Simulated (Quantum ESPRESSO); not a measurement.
# Calculated records

```cif
data_lamno3
_symmetry_space_group_name_H-M 'R-3c:H'
_symmetry_Int_Tables_number 167
_cell_length_a 5.5008
_cell_length_b 5.5008
_cell_length_c 13.2760
_cell_angle_alpha 90.000
_cell_angle_beta 90.000
_cell_angle_gamma 120.000
_cell_volume 347.90
loop_
_atom_site_label
_atom_site_type_symbol
_atom_site_symmetry_multiplicity
_atom_site_Wyckoff_symbol
_atom_site_fract_x
_atom_site_fract_y
_atom_site_fract_z
_atom_site_occupancy
La1 La 6 a 0.33333 0.66667 0.41667 1
Mn1 Mn 6 b 0.00000 0.00000 0.00000 1
O1 O 18 e 0.55670 0.00000 0.25000 1
_calc_subject 'Collinear magnetic orders of LaMnO3 with Quantum ESPRESSO'
_calc_method 'LDA; plane waves with GBRV 1.5 LDA potentials, no spin-orbit coupling (and 1 further level or step)'
_calc_program 'Quantum ESPRESSO 7.5'
_calc_settings_of_one_run 'GBRV 1.5 LDA, cutoff 544.23 eV, 4×4×4 k-mesh, 62 bands, fermi-dirac occupations, smearing width 0.05 eV, collinear spin, SCF threshold 2.00e-8, mesh matched on, starting moments 0 0 4.5 4.5 0 0 0 0 0 0 μB'
_calc_cost '2 runs, 2 min in all on 4 MPI ranks of Intel Xeon 6975P-C (Granite Rapids), shared host (the runs of this entry)'
_calc_notes 'The run is spin-polarised, with a total moment of 7.31 μB a cell (absolute 7.43). The smearing term is large for its width, so states at the Fermi level are partly filled: at this level the cell is a metal or has a gap of a few widths at most. By charge balance Mn is d4; such ions mostly distort their surroundings (Jahn–Teller), and their compounds are mostly insulators, which a run without U in an unrelaxed cell can miss.'
_calc_lowest_state_found 'ferromagnetic (from ferro ++)'
_calc_largest_site_moment '2.93 μB'
_calc_next_state_with_moments 'antiferromagnetic, 240 meV a seeded atom higher'
```

[Logs and program files are shortened in this print: banners, set-up blocks, solver, clock and traceback lines can be left out without a mark of their own.]

[Logs are printed without paths, hosts, clocks, repeated set-up lines and the standing remarks that a program may print on its own settings, such as how far it seeks lower states.]

[Hosts, paths, dates, database ids (printed as entryN), source tags and the programs' standing remarks are cut or masked in the printed files.]

[Where a cell is said to come from a database of computed structures, the database is the Materials Project.]
